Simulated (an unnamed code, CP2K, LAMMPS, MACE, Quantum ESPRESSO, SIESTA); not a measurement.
# Amorphous 62SiO2-38TiO2 (mol %) (96 atoms): relaxed, then solved by several programs

What does relaxation change in amorphous 62SiO2-38TiO2 (mol %) (96 atoms), and how far do other programs agree with plane waves on the relaxed cell?

These are calculated values.

### 1. Set-up

The cell holds 96 atoms (20 Si, 12 Ti and 64 O), with edges of 11.07, 11.07 and 11.07 Å. Recipe: 96 atoms (20 Si, 12 Ti, 64 O) placed at random at 2.65 g/cm³, melted at 5000 K for 10 ps at fixed volume with the Morse and Coulomb pair potential with partial charges (Pedone, Malavasi, Menziani, Cormack and Segre, J. Phys. Chem. B 110, 11780 (2006)). Quenched from 5000 K to 300 K at 50 K/ps and fixed volume, held 5 ps, then minimised at fixed cell. Then the atoms were relaxed with MACE MP-0b3 medium in the fixed cell. Then the atoms were relaxed with CP2K double zeta, PBE.

### 2. The relaxation

CP2K double zeta (DZVP-MOLOPT-SR, GTH-PBE potentials, 640 Ry; k-points Γ) took 9 geometry steps and reached its thresholds. It started from the geometry that MACE MP-0b3 medium had relaxed.

|  | before | after |
| --- | --- | --- |
| energy (meV/atom) | 0 | -1.1 |
| Si-O bonds under 2.08 Å | 80 at 1.641 Å | 80 at 1.643 Å |
| Ti-O bonds under 2.64 Å | 51 at 1.863 Å | 51 at 1.864 Å |

Atoms moved by 0.02 Å r.m.s. and 0.05 Å at most, with the common shift taken off.

### 3. Local order after relaxation

Density 2.65 g/cm³, 14.12 Å³ an atom.

Pair distribution functions g(r), in bins of 0.2 Å:

```csv
r (Å),total,O-O,O-Si,O-Ti,Si-Si,Si-Ti,Ti-Ti
1.60,3.49,0.00,12.55,0.00,0.00,0.00,0.00
1.80,1.61,0.00,0.00,9.63,0.00,0.00,0.00
2.00,0.09,0.00,0.00,0.51,0.00,0.00,0.00
2.20,0.00,0.00,0.00,0.00,0.00,0.00,0.00
2.40,0.06,0.04,0.00,0.23,0.00,0.00,0.00
2.60,1.37,3.06,0.00,0.10,0.00,0.00,0.00
2.80,1.31,2.83,0.05,0.09,0.67,0.00,0.00
3.00,0.83,1.50,0.27,0.00,1.48,0.48,0.00
3.20,0.79,0.80,0.29,0.27,3.49,3.04,0.00
3.40,1.05,0.68,1.02,0.97,0.00,4.94,3.28
3.60,0.75,0.63,1.10,0.86,0.00,0.33,0.56
3.80,1.15,0.64,1.92,1.49,0.74,0.64,1.00
4.00,1.02,0.61,1.44,1.54,1.52,0.41,0.46
4.20,1.19,0.76,1.77,1.69,0.46,0.77,0.85
4.40,1.15,0.83,1.35,1.71,1.11,0.81,1.94
4.60,1.07,0.95,1.08,1.13,1.52,1.38,1.07
4.80,1.08,1.25,0.82,0.97,1.17,1.27,1.31
5.00,1.03,1.42,0.57,0.68,1.62,0.90,0.89
5.20,1.03,1.44,0.67,0.57,1.40,0.76,0.55
5.40,0.97,1.21,0.76,0.63,0.92,1.08,1.27
```

Bonds by pair of elements; cutoffs follow the first minimum of g(r), held within bounds set by covalent radii, and pairs that aren't listed don't count as bonded:

| pair A-B | cutoff (Å) | bonds | mean length (Å) | spread (Å) | shortest (Å) | B about A | A about B |
| --- | --- | --- | --- | --- | --- | --- | --- |
| O-Si | 2.08 | 80 | 1.64 | 0.015 | 1.62 | 1.25 | 4 |
| O-Ti | 2.64 | 51 | 1.86 | 0.131 | 1.75 | 0.797 | 4.25 |

How many atoms have how many bonded neighbours:

```
element  mean   2  3   4  5
      O  2.05  61  3   0  0
     Si     4   0  0  20  0
     Ti  4.25   0  0   9  3
```

Bond angles, per cent of each kind in bins of 5°:

| angle (°) | O-Si-O | O-Ti-O | Si-O-Ti | Si-O-Si |
| --- | --- | --- | --- | --- |
| 70–75 | 0.0 | 2.4 | 0.0 | 0.0 |
| 75–80 | 0.0 | 1.2 | 0.0 | 0.0 |
| 80–85 | 0.0 | 2.4 | 0.0 | 0.0 |
| 85–90 | 0.0 | 2.4 | 0.0 | 0.0 |
| 90–95 | 0.0 | 5.9 | 0.0 | 0.0 |
| 95–100 | 1.7 | 17.9 | 0.0 | 0.0 |
| 100–105 | 17.5 | 10.7 | 0.0 | 0.0 |
| 105–110 | 39.2 | 17.9 | 2.4 | 0.0 |
| 110–115 | 30.8 | 17.9 | 0.0 | 0.0 |
| 115–120 | 7.5 | 5.9 | 0.0 | 5.0 |
| 120–125 | 1.7 | 7.1 | 2.4 | 10.0 |
| 125–130 | 1.7 | 0.0 | 14.3 | 0.0 |
| 130–135 | 0.0 | 1.2 | 7.1 | 15.0 |
| 135–140 | 0.0 | 2.4 | 11.9 | 5.0 |
| 140–145 | 0.0 | 0.0 | 11.9 | 15.0 |
| 145–150 | 0.0 | 0.0 | 14.3 | 25.0 |
| 150–155 | 0.0 | 2.4 | 11.9 | 15.0 |
| 155–160 | 0.0 | 0.0 | 7.1 | 5.0 |
| 160–165 | 0.0 | 1.2 | 7.1 | 5.0 |
| 165–170 | 0.0 | 1.2 | 7.1 | 0.0 |
| 170–175 | 0.0 | 0.0 | 0.0 | 0.0 |
| 175–180 | 0.0 | 0.0 | 2.4 | 0.0 |

Bond angles (no mean is given where the spread exceeds 20°):

```
  angle  count  mean (°)  spread (°)
 O-Si-O    120       110           5
 O-Ti-O     84       108        16.9
Si-O-Ti     42       145        14.5
Si-O-Si     20       142        11.7
Ti-O-Ti      8         -           -
```

Oxygen atoms by the number of network formers (Si, P, Ge, B, Al, As, Ga) bound to them:

```csv
network formers bound to O,O atoms,per cent
0,4,6.2
1,40,62.5
2,20,31.2
```

Network units: each former by its oxygen neighbours and how many of them bridge to another former:

```csv
former,O neighbours,bridging O,atoms
Si,4,0,2
Si,4,1,5
Si,4,2,7
Si,4,3,3
Si,4,4,3
```

Bond length by coordination (bonds to H left out):

```
element  coordination  atoms  mean bond length (Å)
      O             2     61                  1.71
      O             3      3                  2.00
     Ti             4      9                  1.83
     Ti             5      3                  1.95
```

Rings of the network by King's shortest-path rule, up to 12 atoms, one path for each pair of neighbours; H, halogens, alkali and alkaline-earth atoms are left out, and the last column divides by all other atoms, bonded or not:

| ring size (atoms) | rings | per network atom |
| --- | --- | --- |
| 4 | 1 | 0.01 |
| 8 | 10 | 0.104 |
| 10 | 21 | 0.219 |
| 12 | 14 | 0.146 |

Counting bonds as in the table, 95 % of O atoms have 2, all Si atoms have 4 and 75 % of Ti atoms have 4 bonded neighbours. The O-Si-O angle averages 110° with a spread of 5°. Counting bonds to Si alone, not to Ti, 31 % of the oxygens join two of these atoms and 62 % one; 6 % join none. The commonest Si unit has 4 oxygens, 2 of them shared with other formers (7 of 20 atoms). Rings of 10 atoms are the most common (46 % of those counted); sizes run from 4 to 12, where the search stops.

### 4. The plane-wave reference

Quantum ESPRESSO 7.5: Kohn-Sham DFT, PBE, SSSP efficiency 1.3.0 pseudopotentials, plane waves. Its input for the relaxed cell:

```
&control
  calculation = 'scf'
  pseudo_dir = './pseudo'
  outdir = './tmp'
  disk_io = 'none'
  tprnfor = .true.
  tstress = .true.
/
&system
  ibrav = 0
  nat = 96
  ntyp = 3
  ecutwfc = 60
  ecutrho = 480
  nosym = .true.
  occupations = 'smearing'
  smearing = 'fd'
  degauss = 0.003675
/
&electrons
  conv_thr = 4.8e-07
  electron_maxstep = 100
  mixing_beta = 0.4
  mixing_mode = 'plain'
  diagonalization = 'david'
/
ATOMIC_SPECIES
Si 28.085 Si.upf
Ti 47.867 Ti.upf
O 15.999 O.upf
CELL_PARAMETERS angstrom
11.06660 0.00000 0.00000
0.00000 11.06660 0.00000
0.00000 0.00000 11.06660
ATOMIC_POSITIONS crystal
Si 0.59060 0.06195 0.88079
Si 0.27146 0.44810 0.70372
Si 0.78604 0.77257 0.95602
[... 91 atom lines left out ...]
O 0.49617 0.72329 0.82573
O 0.34025 0.31718 0.70657
K_POINTS gamma
```

The job ended after 2.9 min (8 MPI ranks of Arm Neoverse V2, shared host; peak memory 4.6 GiB).

### 5. All levels at this geometry

CPU times are from a shared host and are rough.

| level | basis or training data | k-points | own r.m.s. force (meV/Å) | difference from the reference (meV/Å) | pressure (GPa) | Kohn-Sham gap (eV) | CPU time | memory (GiB) |
| --- | --- | --- | --- | --- | --- | --- | --- | --- |
| QE, PBE | plane waves, SSSP efficiency, 60/480 Ry | Γ | 55 | - | -0.56 | 3.32 | 23 min | 4.6 |
| SIESTA DZP, PBE | DZP orbitals, shift 0.01 Ry, mesh 400 Ry | Γ | 226 | 213 | 0.77 | 3.09 | - | - |
| MACE MP-0b3 medium | trained on PBE(+U) plane-wave data | - | 88 | 82 | -0.24 | - | - | - |

The gap is the spacing of the highest filled and lowest empty Kohn-Sham level on the mesh; a dash marks partly filled levels, a spacing under 0.15 eV or a method without such levels.

### 6. What came out

Relaxation in the fixed cell lowers the energy by 1 meV/atom at its own level and moves atoms by up to 0.05 Å. The reference finds an r.m.s. force of 55 meV/Å there and a pressure of -0.56 GPa, at a geometry that CP2K double zeta made. Forces differ from the reference's by 82 meV/Å (MACE MP-0b3 medium) and 213 meV/Å (SIESTA DZP, PBE).

CP2K double zeta is at its own minimum here, so the reference's force is itself a measure of how the two differ. Pressures lie +0.3 GPa (MACE MP-0b3 medium) and +1.3 GPa (SIESTA DZP, PBE) from the reference's. The highest filled and lowest empty levels lie 3.32 eV apart in the reference, against 3.09 eV in SIESTA DZP, PBE. Counting bonds as in the table, 95 % of O atoms have 2, all Si atoms have 4 and 75 % of Ti atoms have 4 bonded neighbours. Rings of 10 atoms are the most common (46 % of those counted); sizes run from 4 to 12, where the search stops.

**Limits.** The density was set by the recipe and held. One sample of a disordered cell; defect or tail levels can set the gap. Gaps are read on the mesh, which holds the band edges only if they fold onto it, and semilocal functionals tend to put them under measured ones. The quench rate of 50 K/ps is many orders above laboratory rates, so the cell is likely richer in defects and strain than a real sample. The reference samples only Γ, in a cell whose shortest periodic width is 11 Å. The plane-wave runs aren't exact: their cutoffs and mesh weren't converged further here. SIESTA's automatically made basis is far from complete, and its potentials were converted by us (checked for H, C, O, Si, Ge and Ca alone). Where levels are smeared, the DFT runs use Fermi–Dirac occupations at 580 K (0.05 eV), and energies are free energies.

[Logs are printed without paths, hosts, clocks, repeated set-up lines and the standing remarks that a program may print on its own settings, such as how far it seeks lower states.]

[Hosts, paths, dates, database ids (printed as entryN), source tags and the programs' standing remarks are cut or masked in the printed files.]
